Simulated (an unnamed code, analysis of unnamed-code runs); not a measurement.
## Moving an added electron between Ti sites in Sr3Ti2O7 (I4/mmm)

Question: does an added electron stay on the Ti atom where it is started in Sr3Ti2O7 (I4/mmm), and if so, how high is the barrier for a hop to another Ti site nearby? Model: a cell of 72 host atoms.

Main program and level: unnamed code; plane-wave PAW DFT, PBEsol+U; relaxation of all atoms of a supercell at fixed charge in a uniform background; PAW set soft_1.

### Step 1. Starting point

The cell holds 72 atoms: 18 Sr, 12 Ti and 42 O. Its edges and angles: a = 7.772 Å, b = 11.658 Å, c = 10.474 Å, α = 100.7°, β = 100.7°, γ = 90.0°. It derives from Sr3Ti2O7 (space group I4/mmm). Nearest the centre at fractional (0.451, 0.467, 0.804): O23 at 0.03 Å, Ti17 at 1.94 Å, Ti5 at 1.94 Å, Sr13 at 2.61 Å, Sr49 at 2.61 Å, O54 at 2.75 Å, O42 at 2.75 Å, O18 at 2.75 Å.

Hubbard terms: Ti d 5.0 eV. They were chosen, not fitted, to curb self-interaction in the shells named, the trial site's among them. The two sites are Ti17 and Ti5. The cell's shortest repeat is 7.8 Å.

### Step 2. The cell without the carrier

The neutral cell is relaxed first, from small random displacements, so that bond lengths and moments with the carrier can be set beside those of a relaxed cell without it.

Contents of neutral.relax/input.yaml:

```yaml
crystal:
  lattice:
    - [0.0, -7.77214401, 0.0]
    - [11.65821601, 0.0, 0.0]
    - [-1.943036, 1.943036, 10.10694577]
  atoms:
    - { symbol: Sr, position: [0.157886, 0.105258, 0.631546] }
    - { symbol: Sr, position: [0.25, 0.166667, 0.0] }
    - { symbol: Sr, position: [0.342114, 0.228076, 0.368454] }
    - { symbol: Ti, position: [0.048903, 0.032602, 0.195613] }
    - { symbol: Ti, position: [0.451097, 0.300731, 0.804387] }
    - { symbol: O, position: [0.201875, 0.30125, 0.807499] }
    - { symbol: O, position: [0.402937, 0.268625, 0.611749] }
    - { symbol: O, position: [0.0, 0.0, 0.0] }
    - { symbol: O, position: [0.048125, 0.19875, 0.192501] }
    - { symbol: O, position: [0.298125, 0.032084, 0.192501] }
    - { symbol: O, position: [0.451875, 0.134583, 0.807499] }
    - { symbol: O, position: [0.097063, 0.064708, 0.388251] }
    - { symbol: Sr, position: [0.157886, 0.438591, 0.631546] }
    - { symbol: Sr, position: [0.25, 0.5, 0.0] }
    - { symbol: Sr, position: [0.342114, 0.561409, 0.368454] }
    - { symbol: Ti, position: [0.048903, 0.365936, 0.195613] }
    - { symbol: Ti, position: [0.451097, 0.634064, 0.804387] }
    - { symbol: O, position: [0.201875, 0.634583, 0.807499] }
    - { symbol: O, position: [0.402937, 0.601958, 0.611749] }
    - { symbol: O, position: [0.0, 0.333333, 0.0] }
    - { symbol: O, position: [0.048125, 0.532084, 0.192501] }
    - { symbol: O, position: [0.298125, 0.365417, 0.192501] }
    - { symbol: O, position: [0.451875, 0.467916, 0.807499] }
    - { symbol: O, position: [0.097063, 0.398042, 0.388251] }
    - { symbol: Sr, position: [0.157886, 0.771924, 0.631546] }
    - { symbol: Sr, position: [0.25, 0.833333, 0.0] }
    - { symbol: Sr, position: [0.342114, 0.894742, 0.368454] }
    - { symbol: Ti, position: [0.048903, 0.699269, 0.195613] }
    - { symbol: Ti, position: [0.451097, 0.967398, 0.804387] }
    - { symbol: O, position: [0.201875, 0.967916, 0.807499] }
    - { symbol: O, position: [0.402937, 0.935292, 0.611749] }
    - { symbol: O, position: [0.0, 0.666667, 0.0] }
    - { symbol: O, position: [0.048125, 0.865417, 0.192501] }
    - { symbol: O, position: [0.298125, 0.69875, 0.192501] }
    - { symbol: O, position: [0.451875, 0.80125, 0.807499] }
    - { symbol: O, position: [0.097063, 0.731375, 0.388251] }
    - { symbol: Sr, position: [0.657886, 0.105258, 0.631546] }
    - { symbol: Sr, position: [0.75, 0.166667, 0.0] }
    - { symbol: Sr, position: [0.842114, 0.228076, 0.368454] }
    - { symbol: Ti, position: [0.548903, 0.032602, 0.195613] }
    - { symbol: Ti, position: [0.951097, 0.300731, 0.804387] }
    - { symbol: O, position: [0.701875, 0.30125, 0.807499] }
    - { symbol: O, position: [0.902937, 0.268625, 0.611749] }
    - { symbol: O, position: [0.5, 0.0, 0.0] }
    - { symbol: O, position: [0.548125, 0.19875, 0.192501] }
    - { symbol: O, position: [0.798125, 0.032084, 0.192501] }
    - { symbol: O, position: [0.951875, 0.134583, 0.807499] }
    - { symbol: O, position: [0.597063, 0.064708, 0.388251] }
    - { symbol: Sr, position: [0.657886, 0.438591, 0.631546] }
    - { symbol: Sr, position: [0.75, 0.5, 0.0] }
    - { symbol: Sr, position: [0.842114, 0.561409, 0.368454] }
    - { symbol: Ti, position: [0.548903, 0.365936, 0.195613] }
    - { symbol: Ti, position: [0.951097, 0.634064, 0.804387] }
    - { symbol: O, position: [0.701875, 0.634583, 0.807499] }
    - { symbol: O, position: [0.902937, 0.601958, 0.611749] }
    - { symbol: O, position: [0.5, 0.333333, 0.0] }
    - { symbol: O, position: [0.548125, 0.532084, 0.192501] }
    - { symbol: O, position: [0.798125, 0.365417, 0.192501] }
    - { symbol: O, position: [0.951875, 0.467916, 0.807499] }
    - { symbol: O, position: [0.597063, 0.398042, 0.388251] }
    - { symbol: Sr, position: [0.657886, 0.771924, 0.631546] }
    - { symbol: Sr, position: [0.75, 0.833333, 0.0] }
    - { symbol: Sr, position: [0.842114, 0.894742, 0.368454] }
    - { symbol: Ti, position: [0.548903, 0.699269, 0.195613] }
    - { symbol: Ti, position: [0.951097, 0.967398, 0.804387] }
    - { symbol: O, position: [0.701875, 0.967916, 0.807499] }
    - { symbol: O, position: [0.902937, 0.935292, 0.611749] }
    - { symbol: O, position: [0.5, 0.666667, 0.0] }
    - { symbol: O, position: [0.548125, 0.865417, 0.192501] }
    - { symbol: O, position: [0.798125, 0.69875, 0.192501] }
    - { symbol: O, position: [0.951875, 0.80125, 0.807499] }
    - { symbol: O, position: [0.597063, 0.731375, 0.388251] }
basis:
  ecutwfc: 420
  xc_grid: 2
hamiltonian:
  xc: pbesol
  hubbard:
    sites: [{ species: Ti, l: d, u_eff: 5.0 }]
    projectors: ortho-atomic
  pseudopotentials: { kind: paw, paw: { folder: soft_1 }, xc_functional: pbe }
kpoints:
  mp_grid: { grid: [1, 1, 1] }
scf:
  occupations: { method: fermi_dirac, width: 0.01 }
  max_iter: 120
  lower_state_search: "off"
output:
  forces: true
relax:
  f_tol: 0.02
  max_steps: 70
  random_displacement: { amplitude: 0.04, seed: 5257 }
checkpoint:
  write: "../neutral.relax.run"
  compress: false
  write_wavefunctions: true
  write_every: 100000
```

Run with:

```console
> dft run input.yaml --threads 32 --pin off --max-ram 84787MiB --backend cuda --events-out ev --progress --plain --runs-dir out --max-vram 78GiB
```

Numbers of over 12 decimals in the logs are rounded to 6 here.

What it wrote:

```text
[... repeated set-up lines and file paths are left out, and long positions are rounded to six places ...]
Engine: dft, aarch64-unknown-linux-gnu
Pseudopotentials: kind: paw
Pseudopotential: Sr, paw, valence charge 10, recommended cutoff 420 eV (normal), soft_1/Sr.paw
Pseudopotential: Ti, paw, valence charge 12, recommended cutoff 420 eV (normal), soft_1/Ti.paw
Pseudopotential: O, paw, valence charge 6, recommended cutoff 420 eV (normal), soft_1/O.paw
Functional definition: PBEsol
  exchange = pbesol_x
  correlation = pbesol_c
[...]
Crystal: 72 atoms, lattice volume = 915.784 Å³
Basis set: ecut = 420 eV, 17917 PW (Γ), exchange–correlation on 108×160×144 points (8 copies of the dense FFT grid, shifted against one another)
Bands: 360, of which v1, the nominal top of the filled ones, is band 288 counted from 1 (287 counted from 0)
Symmetry: 1 space group operations
k-points: 1
Non-local potential: Sr, projectors of the file, l = 0: 3, l = 1: 2, l = 2: 2
Non-local potential: Ti, projectors of the file, l = 0: 3, l = 1: 2, l = 2: 3, l = 3: 1
Non-local potential: O, projectors of the file, l = 0: 2, l = 1: 2, l = 2: 1
PAW form: soft (Blöchl's): semilocal exchange-correlation on the pseudo side does not see the compensation charge
PAW frozen core: Sr, regenerated for the run's functional, and the local potential with it (the file was generated under x = pbe(κ = 0.804, μ = 0.219515), c = pbe(β = 0.066725))
PAW frozen core: Ti, regenerated for the run's functional, and the local potential with it (the file was generated under x = pbe(κ = 0.804, μ = 0.219515), c = pbe(β = 0.066725))
[...]
Internal energy: -116171.138260 eV  (E = F + TS)
E sigma→0 (E₀):  -116171.138260 eV
Fermi energy:    10.980496 eV
--- Per-component energies (eV) ---
  E_band       = -2933.247565
  E_kinetic    = 14667.448493
  E_local      = -38861.232184  (includes V_loc(G=0)·N_el)
  E_nonlocal   = 7113.393877
  E_hartree    = 13577.414327
  E_xc         = -7542.440817
  E_vxc        = -8430.415445  (∫ρ·V_xc dr)
  E_hubbard    = 50.569913  (on-site DFT+U / exact-exchange correction)
  E_vhub       = 35.144024  (the Hubbard potential's part of the band-sum identity)
  E_paw        = -66278.855308  (= ΣΔE_a)
  E_vpaw       = -4612.448899  (= ΣTr[D̂ρ^β])
  E_aug_tail   = 0.031350  (compensation charges beyond the density's cutoff)
  E_ewald      = -38903.040882
  E_core_change = 5.572970  (= ΣΔE_core)
  E_smearing   = -0.000000  (= −TS)
  E_closure    = 0.000000  (closes the sum)
  Σ components = -116171.138260   (vs F -116171.138260, Δ=0.00e0)
--- Forces (eV/Å), atoms counted from 1 ---
  atom   1  Sr     0.00220862    -0.00050798    -0.00022021
  atom   2  Sr     0.00315092    -0.00022241    -0.00073203
  [... 2 atoms left out ...]
  atom   5  Ti     0.00747396    -0.00120423     0.00199745
  atom   6  O     -0.00376381     0.00635490    -0.00119932
  [... 66 more lines of this table ...]
  max |Σ_I F_I| component: 3.47e-5 eV/Å
--- Band table (eV) ---
  k-point 0: bands = ["-47.7112", "-47.7103", "-47.7095", "-47.7085", "-47.7081", "-47.7070", "-47.7066", "-47.7063", "-47.7061", [... rest cut ...]
Occupation matrices written to <dir>
--- Relaxed structure (9 steps of the walk, 8 accepted, 0 SCFs on fresh bases) ---
  F+E_penalty+E_count = -116171.13826013 eV   max|allowed force component| = 1.789e-2 eV/Å
  atoms:
    - { symbol: Sr, position: [0.157520, 0.102494, 0.629744] }
    - { symbol: Sr, position: [0.249824, 0.159710, 0.000227] }
    [... 2 atoms left out ...]
    - { symbol: Ti, position: [0.450935, 0.294194, 0.804239] }
    - { symbol: O, position: [0.201288, 0.312518, 0.806472] }
  [... 66 more lines of this table ...]
[key lines of the parts left out:]
SCF converged after 7 iterations
Free energy (F): -116171.138260 eV
```

It took 11 s on 1 × NVIDIA GB200 with 32 threads of Arm Neoverse V2, shared host; peak memory 1.3 GiB; 32 s of CPU time.

The largest displacement from an ideal site is 0.135 Å. The cell has lost symmetry on the way: at this sampling the host distorts without any carrier, the carrier can change that, and the distances below mix its own distortion with the host's.

[end of part 1 of 3]

[Logs are printed without paths, hosts, clocks, repeated set-up lines and the standing remarks that a program may print on its own settings, such as how far it seeks lower states.]

[Hosts, paths, dates, database ids (printed as entryN), source tags and the programs' standing remarks are cut or masked in the printed files.]
